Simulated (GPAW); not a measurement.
# Near-edge structure at the O K edge of IrO2 (Pa-3)

Aim: the dependence of the O K near-edge features of IrO2 (Pa-3) on volume.

Program: GPAW 26.7.0. Level of theory: X-ray absorption from dipole matrix elements to empty bands, plane-wave PAW LDA, without spin-orbit coupling. Results are calculated unless marked as measured.

Report form: the programs' logs are mostly left out.

### 1. The starting structure

It takes space group Pa-3 (No. 205, cubic). The conventional cell has a = 4.903 Å, b = 4.903 Å, c = 4.903 Å, α = 90.00°, β = 90.00°, γ = 90.00°. Ir has 6 O at 2.01 Å nearest. Nearest to O lie 3 Ir at 2.01 Å. Farther neighbours and most contacts between anions are not listed.

As a file:

```cif
data_structure
_symmetry_space_group_name_H-M 'P 1'
_symmetry_Int_Tables_number 1
_cell_length_a 4.9034
_cell_length_b 4.9034
_cell_length_c 4.9034
_cell_angle_alpha 90.000
_cell_angle_beta 90.000
_cell_angle_gamma 90.000
_cell_volume 117.89
loop_
_atom_site_label
_atom_site_type_symbol
_atom_site_fract_x
_atom_site_fract_y
_atom_site_fract_z
_atom_site_occupancy
Ir1 Ir 0.00000 0.00000 0.00000 1
Ir2 Ir 0.00000 0.50000 0.50000 1
Ir3 Ir 0.50000 0.00000 0.50000 1
Ir4 Ir 0.50000 0.50000 0.00000 1
O5 O 0.34987 0.34987 0.34987 1
O6 O 0.65013 0.84987 0.15013 1
O7 O 0.15013 0.65013 0.84987 1
O8 O 0.84987 0.15013 0.65013 1
O9 O 0.65013 0.65013 0.65013 1
O10 O 0.34987 0.15013 0.84987 1
O11 O 0.84987 0.34987 0.15013 1
O12 O 0.15013 0.84987 0.34987 1
```

### 2. The field without a hole

The ground state comes first: it tells whether the system has a gap, which decides how the excited electron is treated.

File scf.py:

```python
import numpy as np
from ase import Atoms
from ase.parallel import parprint, paropen
from gpaw import GPAW, PW, FermiDirac, Mixer, MixerDif, setup_paths
from gpaw.test import gen
setup_paths.insert(0, '.')
gen('O', name='nch1s', xcname='LDA', corehole=(1, 0, 0), write_xml=True)
from gpaw.mpi import world
world.barrier()

atoms = Atoms('Ir4O8',
    cell=[[4.90337458, 0, 0],
     [0, 4.90337458, 0],
     [0, 0, 4.90337458]],
    scaled_positions=[[0, 0, 0],
     [0, 0.5, 0.5],
     [0.5, 0, 0.5],
     [0.5, 0.5, 0],
     [0.34986536, 0.34986536, 0.34986536],
     [0.65013464, 0.84986536, 0.15013464],
     [0.15013464, 0.65013464, 0.84986536],
     [0.84986536, 0.15013464, 0.65013464],
     [0.65013464, 0.65013464, 0.65013464],
     [0.34986536, 0.15013464, 0.84986536],
     [0.84986536, 0.34986536, 0.15013464],
     [0.15013464, 0.84986536, 0.34986536]],
    pbc=True)
atoms.calc = calc = GPAW(legacy_gpaw=True, mode=PW(500, force_complex_dtype=True), xc='LDA', setups={4: 'nch1s'},
    kpts={'size': (5, 5, 5), 'gamma': True}, occupations=FermiDirac(0.05),
    charge=0, mixer=Mixer(0.1, 5, 50), maxiter=150,
    convergence={'density': 0.0001, 'eigenstates': 1e-6}, txt='scf.txt')
energy = atoms.get_potential_energy() + calc.get_reference_energy()
ef = calc.get_fermi_level()
out = dict(energy=energy, fermi=ef, forces=atoms.get_forces().tolist())
parprint(f'all-electron energy {energy:.4f} eV, Fermi level {ef:.4f} eV')
ev = np.array([[calc.get_eigenvalues(k, s) for k in range(len(calc.get_ibz_k_points()))] for s in range(calc.get_number_of_spins())])
out['homo'], out['lumo'], out['counts'] = ev[ev < ef].max(), ev[ev > ef].min(), sorted(set((ev < ef).sum((0, 2)).tolist()))
out['filled'] = (ev[:, 0] < ef).sum(1).tolist()
import json
with paropen('out.json', 'w') as f:
    json.dump(out, f)
```

Command:

```
$ OMP_NUM_THREADS=1 mpirun -n 4 gpaw python scf.py
```

Wall time 21 s (4 MPI ranks of Intel Xeon 6975P-C (Granite Rapids), shared host); peak memory 0.25 GiB; 84 s of CPU time.

The mesh shows no gap, so the system is treated as a metal and the core electron is put at the Fermi level (neutral cell).

### 3. Cell without a hole, the energy reference

The photon energy needs a difference of total energies, so the cell and mesh of the coming hole run are first run without a hole.

Edit scf.py of step 2 so:

```diff
@@ -28,3 +28,3 @@
 atoms.calc = calc = GPAW(legacy_gpaw=True, mode=PW(500, force_complex_dtype=True), xc='LDA', setups={4: 'nch1s'},
-    kpts={'size': (5, 5, 5), 'gamma': True}, occupations=FermiDirac(0.05),
+    kpts={'size': (5, 5, 5), 'gamma': True}, occupations=FermiDirac(0.1),
     charge=0, mixer=Mixer(0.1, 5, 50), maxiter=150,
```

Elapsed: 22 s, on 4 MPI ranks; peak memory 0.25 GiB; 85 s of CPU time.

Reference energy: -1953170.474 eV with the cores included.

### 4. Spectrum with XCH, O atom 5

The holes are 4.9 Å apart. In GPAW the data set carries the hole's charge, so charge=0 means a charged cell and charge=-1 a neutral one. The excited electron is kept in the cell, where it fills the lowest empty states and screens the hole. After the field has converged, empty bands are computed with the density fixed and the dipole matrix elements are summed.

The absorber has 3 Ir at 2.01 Å (trigonal planar, site symmetry 3).

File xas.py:

```python
import numpy as np
from ase import Atoms
from ase.parallel import parprint, paropen
from gpaw import GPAW, PW, FermiDirac, Mixer, MixerDif, setup_paths
from gpaw.test import gen
setup_paths.insert(0, '.')
gen('O', name='fch1s', xcname='LDA', corehole=(1, 0, 1), write_xml=True)
from gpaw.mpi import world
world.barrier()

atoms = Atoms('Ir4O8',
    cell=[[4.90337458, 0, 0],
     [0, 4.90337458, 0],
     [0, 0, 4.90337458]],
    scaled_positions=[[0, 0, 0],
     [0, 0.5, 0.5],
     [0.5, 0, 0.5],
     [0.5, 0.5, 0],
     [0.34986536, 0.34986536, 0.34986536],
     [0.65013464, 0.84986536, 0.15013464],
     [0.15013464, 0.65013464, 0.84986536],
     [0.84986536, 0.15013464, 0.65013464],
     [0.65013464, 0.65013464, 0.65013464],
     [0.34986536, 0.15013464, 0.84986536],
     [0.84986536, 0.34986536, 0.15013464],
     [0.15013464, 0.84986536, 0.34986536]],
    pbc=True)
atoms.calc = calc = GPAW(legacy_gpaw=True, mode=PW(500, force_complex_dtype=True), xc='LDA', setups={4: 'fch1s'},
    kpts={'size': (5, 5, 5), 'gamma': True}, occupations=FermiDirac(0.1),
    charge=-1, mixer=Mixer(0.1, 5, 50), maxiter=150,
    convergence={'density': 0.0001, 'eigenstates': 1e-6}, txt='scf.txt')
energy = atoms.get_potential_energy() + calc.get_reference_energy()
ef = calc.get_fermi_level()
out = dict(energy=energy, fermi=ef, forces=atoms.get_forces().tolist())
parprint(f'all-electron energy {energy:.4f} eV, Fermi level {ef:.4f} eV')
ev = np.array([[calc.get_eigenvalues(k, s) for k in range(len(calc.get_ibz_k_points()))] for s in range(calc.get_number_of_spins())])
out['homo'], out['lumo'], out['counts'] = ev[ev < ef].max(), ev[ev > ef].min(), sorted(set((ev < ef).sum((0, 2)).tolist()))
out['filled'] = (ev[:, 0] < ef).sum(1).tolist()

from ase.units import Ha
from gpaw.xas import dipole_matrix_elements
nb = int(calc.get_number_of_electrons() / 2) + 93
top, nb = nb, nb + 8 + nb // 12
nscf = calc.fixed_density(kpts={'size': (7, 7, 7), 'gamma': True}, nbands=nb,
    convergence={'bands': top, 'eigenstates': 5e-3}, maxiter=60, txt='nscf.txt')
cell = atoms.cell.array
ops = [cell.T @ U.T @ np.linalg.inv(cell.T) for U in nscf.wfs.kd.symmetry.op_scc]
E = np.arange(-6, 34, 0.1)
fwhm = np.interp(E, [4, 25], [0.9, 3.5])
Y, X, zero, highest = 0, 0, 1e9, 1e9
for spin in range(nscf.get_number_of_spins()):
    wfs = nscf.wfs
    mine = wfs.bd.get_slice()  # this rank's bands
    A = dipole_matrix_elements(wfs.setups[4])
    eps = np.zeros((wfs.kd.nibzkpts, nb))
    d = np.zeros((3, A.shape[1], wfs.kd.nibzkpts, nb), complex)
    for kpt in wfs.kpt_u:
        if kpt.s == spin and 4 in kpt.P_ani:
            eps[kpt.k, mine] = kpt.eps_n * Ha
            d[:, :, kpt.k, mine] = (kpt.weight * wfs.nspins / 2) ** 0.5 * np.inner(A, kpt.P_ani[4])
    world.sum(eps)
    world.sum(d)
    T = np.einsum('amkn,bmkn->abkn', d, d.conj()).real
    T = sum(np.einsum('ai,ijkn,bj->abkn', R, T, R) for R in ops) / len(ops)
    empty = eps > ef
    zero, highest = min(zero, eps[empty].min()), min(highest, eps[:, top - 1].min())
    lines = [(eps, T, empty)] if spin == 0 else lines + [(eps, T, empty)]
for eps, T, empty in lines:
    f = np.einsum('aakn->akn', T).reshape(3, -1)
    x = eps.ravel() - zero
    w = np.interp(x, E, fwhm) / 2.35482
    g = np.exp(-0.5 * ((E[:, None] - x) / w) ** 2) / (w * (2 * np.pi) ** 0.5)
    Y = Y + (f * empty.ravel()) @ g.T
    X = X + (f * ~empty.ravel()) @ g.T
out.update(E=E.round(2).tolist(), xas=Y.tolist(), xes=X.tolist(), zero=zero, valid=highest - zero, nk=len(eps), nb=nb)
for i in range(0, len(E), 10):
    parprint(f'{E[i]:7.2f}', *(f'{v:10.3e}' for v in Y[:, i]))
import json
with paropen('out.json', 'w') as f:
    json.dump(out, f)
```

Command:

```
$ OMP_NUM_THREADS=1 mpirun -n 4 gpaw python xas.py
```

Wall time 90 s (4 MPI ranks); peak memory 0.5 GiB.

The O K spectrum, O atom 5, excited-electron core hole (neutral cell) (energy from the lowest empty level; intensity scaled to a mean of 1 over the first 20 eV):

```
E (eV)  intensity
  -2.0       0.00
  -1.5       0.00
  -1.0       0.00
  -0.5       0.02
   0.0       0.09
   0.5       0.31
   1.0       1.33
   1.5       2.14
   2.0       1.51
   2.5       1.93
   3.0       2.95
   3.5       2.25
   4.0       0.75
   4.5       0.12
   5.0       0.06
   5.5       0.11
   6.0       0.19
   6.5       0.33
   7.0       0.56
   7.5       0.91
   8.0       1.32
   8.5       1.66
   9.0       1.78
   9.5       1.72
  10.0       1.58
  10.5       1.38
  11.0       1.14
  11.5       0.97
  12.0       0.95
  12.5       1.03
  13.0       1.11
  13.5       1.13
  14.0       1.09
  14.5       0.98
  15.0       0.84
  15.5       0.72
  16.0       0.67
  16.5       0.67
  17.0       0.69
  17.5       0.68
  18.0       0.62
  18.5       0.53
  19.0       0.46
  19.5       0.42
  20.0       0.41
  20.5       0.43
  21.0       0.47
  21.5       0.53
  22.0       0.59
  22.5       0.64
  23.0       0.68
  23.5       0.69
  24.0       0.67
  24.5       0.64
  25.0       0.61
  25.5       0.59
  26.0       0.58
  26.5       0.59
  27.0       0.62
  27.5       0.65
  28.0       0.69
  28.5       0.73
  29.0       0.77
  29.5       0.79
  30.0       0.80
  30.5       0.81
  31.0       0.82
  31.5       0.84
  32.0       0.86
```

Main maxima below 24 eV (height): 1.5 eV (2.14), 3.1 eV (2.98), 9.0 eV (1.78), 13.4 eV (1.13) and 23.4 eV (0.69). A K edge sees empty p states; the first features are O p mixed into the empty d states of the Ir neighbours, and the broad ones above probably into the cations' higher empty bands.

The total-energy difference is 534.41 eV. One term is added: -8.83 eV, since the hole is spin-paired here and a spin-polarised one costs that much less in the free atom (computed apart). The photon energy is then 525.58 eV. The functional leaves an error in such absolute values: in the free atom LDA prices this hole 4.1 eV below PBE (computed apart), and PBE is itself good to a few eV.

### 5. Cell without a hole, the energy reference

The cell changes for the next run, so it gets a reference energy of its own.

The cell differs from the one that the last finished run ended in (a 4.903 → 4.803 Å, b 4.903 → 4.803 Å, c 4.903 → 4.803 Å).

Edit scf.py of step 3 so:

```diff
@@ -11,5 +11,5 @@
 atoms = Atoms('Ir4O8',
-    cell=[[4.90337458, 0, 0],
-     [0, 4.90337458, 0],
-     [0, 0, 4.90337458]],
+    cell=[[4.80327762, 0, 0],
+     [0, 4.80327762, 0],
+     [0, 0, 4.80327762]],
     scaled_positions=[[0, 0, 0],
```

Command:

```
$ OMP_NUM_THREADS=1 mpirun -n 4 gpaw python scf.py
```

Run time: 19 s. Hardware: 4 MPI ranks; peak memory 0.25 GiB.

Reference energy: -1953170.876 eV with the cores included.

### 6. Spectrum with XCH, O atom 5

Shorter bonds are expected to push antibonding states and scattering resonances up, and longer ones down; the cell is scaled to test that.

Changed against the first core-hole run: volume scale from 1 to 0.94.

Edit xas.py of step 4 so:

```diff
@@ -11,5 +11,5 @@
 atoms = Atoms('Ir4O8',
-    cell=[[4.90337458, 0, 0],
-     [0, 4.90337458, 0],
-     [0, 0, 4.90337458]],
+    cell=[[4.80327762, 0, 0],
+     [0, 4.80327762, 0],
+     [0, 0, 4.80327762]],
     scaled_positions=[[0, 0, 0],
@@ -41,3 +41,3 @@
 from gpaw.xas import dipole_matrix_elements
-nb = int(calc.get_number_of_electrons() / 2) + 93
+nb = int(calc.get_number_of_electrons() / 2) + 89
 top, nb = nb, nb + 8 + nb // 12
```

Command:

```
$ OMP_NUM_THREADS=1 mpirun -n 4 gpaw python xas.py
```

Elapsed: 71 s, on 4 MPI ranks; peak memory 0.47 GiB.

```
E (eV)  first run  this run
  -2.0       0.00      0.00
  -1.0       0.00      0.00
   0.0       0.09      0.08
   1.0       1.33      0.59
   2.0       1.51      1.94
   3.0       2.95      2.38
   4.0       0.75      1.74
   5.0       0.06      0.08
   6.0       0.19      0.11
   7.0       0.56      0.35
   8.0       1.32      0.95
   9.0       1.78      1.77
  10.0       1.58      1.84
  11.0       1.14      1.32
  12.0       0.95      0.99
  13.0       1.11      1.06
  14.0       1.09      1.09
  15.0       0.84      0.89
  16.0       0.67      0.66
  17.0       0.69      0.67
  18.0       0.62      0.68
  19.0       0.46      0.54
  20.0       0.41      0.41
  21.0       0.47      0.41
  22.0       0.59      0.49
  23.0       0.68      0.60
  24.0       0.67      0.66
  25.0       0.61      0.64
  26.0       0.58      0.58
  27.0       0.62      0.57
  28.0       0.69      0.61
  29.0       0.77      0.68
  30.0       0.80      0.76
  31.0       0.82      0.80
  32.0       0.86      0.81
```

Against the first run the r.m.s. difference is 25 %. A shift of +0.4 eV leaves 7 %. The highest intensity below 16 eV goes from 3.1 eV (2.98) to 3.4 eV (2.95).

The photon energy of the zero moves by +0.25 eV.

### 7. Reference energy of the cell

The cell differs from the one that the last finished run ended in (a 4.803 → 4.854 Å, b 4.803 → 4.854 Å, c 4.803 → 4.854 Å).

Edit scf.py of step 5 so:

```diff
@@ -11,5 +11,5 @@
 atoms = Atoms('Ir4O8',
-    cell=[[4.80327762, 0, 0],
-     [0, 4.80327762, 0],
-     [0, 0, 4.80327762]],
+    cell=[[4.85384216, 0, 0],
+     [0, 4.85384216, 0],
+     [0, 0, 4.85384216]],
     scaled_positions=[[0, 0, 0],
```

Command:

```
$ OMP_NUM_THREADS=1 mpirun -n 4 gpaw python scf.py
```

Elapsed: 26 s, on 4 MPI ranks; peak memory 0.26 GiB; 1.7 min of CPU time.

Reference energy: -1953170.771 eV with the cores included.

### 8. Spectrum with XCH, O atom 5

Changed against the first core-hole run: volume scale from 1 to 0.97.

Edit xas.py of step 6 so:

```diff
@@ -11,5 +11,5 @@
 atoms = Atoms('Ir4O8',
-    cell=[[4.80327762, 0, 0],
-     [0, 4.80327762, 0],
-     [0, 0, 4.80327762]],
+    cell=[[4.85384216, 0, 0],
+     [0, 4.85384216, 0],
+     [0, 0, 4.85384216]],
     scaled_positions=[[0, 0, 0],
@@ -41,3 +41,3 @@
 from gpaw.xas import dipole_matrix_elements
-nb = int(calc.get_number_of_electrons() / 2) + 89
+nb = int(calc.get_number_of_electrons() / 2) + 91
 top, nb = nb, nb + 8 + nb // 12
```

Command:

```
$ OMP_NUM_THREADS=1 mpirun -n 4 gpaw python xas.py
```

The job ended after 91 s (4 MPI ranks; peak memory 0.49 GiB; 6 min of CPU time).

```
E (eV)  first run  this run
  -2.0       0.00      0.00
  -1.0       0.00      0.00
   0.0       0.09      0.08
   1.0       1.33      0.94
   2.0       1.51      1.70
   3.0       2.95      2.73
   4.0       0.75      1.20
   5.0       0.06      0.05
   6.0       0.19      0.15
   7.0       0.56      0.44
   8.0       1.32      1.14
   9.0       1.78      1.81
  10.0       1.58      1.70
  11.0       1.14      1.23
  12.0       0.95      0.96
  13.0       1.11      1.08
  14.0       1.09      1.09
  15.0       0.84      0.86
  16.0       0.67      0.66
  17.0       0.69      0.68
  18.0       0.62      0.65
  19.0       0.46      0.49
  20.0       0.41      0.40
  21.0       0.47      0.44
  22.0       0.59      0.54
  23.0       0.68      0.64
  24.0       0.67      0.67
  25.0       0.61      0.62
  26.0       0.58      0.58
  27.0       0.62      0.59
  28.0       0.69      0.65
  29.0       0.77      0.73
  30.0       0.80      0.79
  31.0       0.82      0.81
  32.0       0.86      0.83
```

The scaled spectrum changes by 12 % r.m.s. A shift of +0.2 eV leaves 4 %. The highest intensity below 16 eV goes from 3.1 eV (2.98) to 3.2 eV (2.96).

The photon energy of the zero moves by +0.12 eV.

### 9. Cell without a hole, the energy reference

The cell differs from the one that the last finished run ended in (a 4.854 → 4.952 Å, b 4.854 → 4.952 Å, c 4.854 → 4.952 Å).

Edit scf.py of step 7 so:

```diff
@@ -11,5 +11,5 @@
 atoms = Atoms('Ir4O8',
-    cell=[[4.85384216, 0, 0],
-     [0, 4.85384216, 0],
-     [0, 0, 4.85384216]],
+    cell=[[4.951926, 0, 0],
+     [0, 4.951926, 0],
+     [0, 0, 4.951926]],
     scaled_positions=[[0, 0, 0],
```

Command:

```
$ OMP_NUM_THREADS=1 mpirun -n 4 gpaw python scf.py
```

Elapsed: 25 s, on 4 MPI ranks; peak memory 0.25 GiB; 97 s of CPU time.

Reference energy: -1953169.950 eV with the cores included.

### 10. Spectrum with XCH, O atom 5

Changed against the first core-hole run: volume scale from 1 to 1.03.

Edit xas.py of step 8 so:

```diff
@@ -11,5 +11,5 @@
 atoms = Atoms('Ir4O8',
-    cell=[[4.85384216, 0, 0],
-     [0, 4.85384216, 0],
-     [0, 0, 4.85384216]],
+    cell=[[4.951926, 0, 0],
+     [0, 4.951926, 0],
+     [0, 0, 4.951926]],
     scaled_positions=[[0, 0, 0],
@@ -41,3 +41,3 @@
 from gpaw.xas import dipole_matrix_elements
-nb = int(calc.get_number_of_electrons() / 2) + 91
+nb = int(calc.get_number_of_electrons() / 2) + 95
 top, nb = nb, nb + 8 + nb // 12
```

Command:

```
$ OMP_NUM_THREADS=1 mpirun -n 4 gpaw python xas.py
```

Wall time 97 s (4 MPI ranks); peak memory 0.5 GiB.

```
E (eV)  first run  this run
  -2.0       0.00      0.00
  -1.0       0.00      0.00
   0.0       0.09      0.11
   1.0       1.33      1.69
   2.0       1.51      1.45
   3.0       2.95      2.97
   4.0       0.75      0.44
   5.0       0.06      0.07
   6.0       0.19      0.25
   7.0       0.56      0.70
   8.0       1.32      1.47
   9.0       1.78      1.68
  10.0       1.58      1.49
  11.0       1.14      1.07
  12.0       0.95      0.96
  13.0       1.11      1.14
  14.0       1.09      1.08
  15.0       0.84      0.81
  16.0       0.67      0.67
  17.0       0.69      0.69
  18.0       0.62      0.58
  19.0       0.46      0.44
  20.0       0.41      0.42
  21.0       0.47      0.51
  22.0       0.59      0.63
  23.0       0.68      0.69
  24.0       0.67      0.66
  25.0       0.61      0.60
  26.0       0.58      0.59
  27.0       0.62      0.65
  28.0       0.69      0.73
  29.0       0.77      0.79
  30.0       0.80      0.81
  31.0       0.82      0.84
  32.0       0.86      0.91
```

The scaled spectrum changes by 12 % r.m.s. The highest intensity below 16 eV goes from 3.1 eV (2.98) to 2.9 eV (2.99).

The photon energy of the zero moves by -0.11 eV.

### 11. Cell without a hole, the energy reference

The cell differs from the one that the last finished run ended in (a 4.952 → 5.000 Å, b 4.952 → 5.000 Å, c 4.952 → 5.000 Å).

Edit scf.py of step 9 so:

```diff
@@ -11,5 +11,5 @@
 atoms = Atoms('Ir4O8',
-    cell=[[4.951926, 0, 0],
-     [0, 4.951926, 0],
-     [0, 0, 4.951926]],
+    cell=[[4.99954359, 0, 0],
+     [0, 4.99954359, 0],
+     [0, 0, 4.99954359]],
     scaled_positions=[[0, 0, 0],
```

Command:

```
$ OMP_NUM_THREADS=1 mpirun -n 4 gpaw python scf.py
```

The job ended after 24 s (4 MPI ranks; peak memory 0.26 GiB).

Reference energy: -1953169.313 eV with the cores included.

[end of part 1 of 2]

[Logs are printed without paths, hosts, clocks, repeated set-up lines and the standing remarks that a program may print on its own settings, such as how far it seeks lower states.]

[Hosts, paths, dates, database ids (printed as entryN), source tags and the programs' standing remarks are cut or masked in the printed files.]

[Lists of maxima count a maximum above −3 eV only where it reaches 4 % of the highest in the window and stands out from its surroundings by 2 % of it (1.5 % where it reaches 55 %); shoulders and weaker maxima are passed over, and of the rest the first, up to two pre-edge ones and the few strongest are named.]
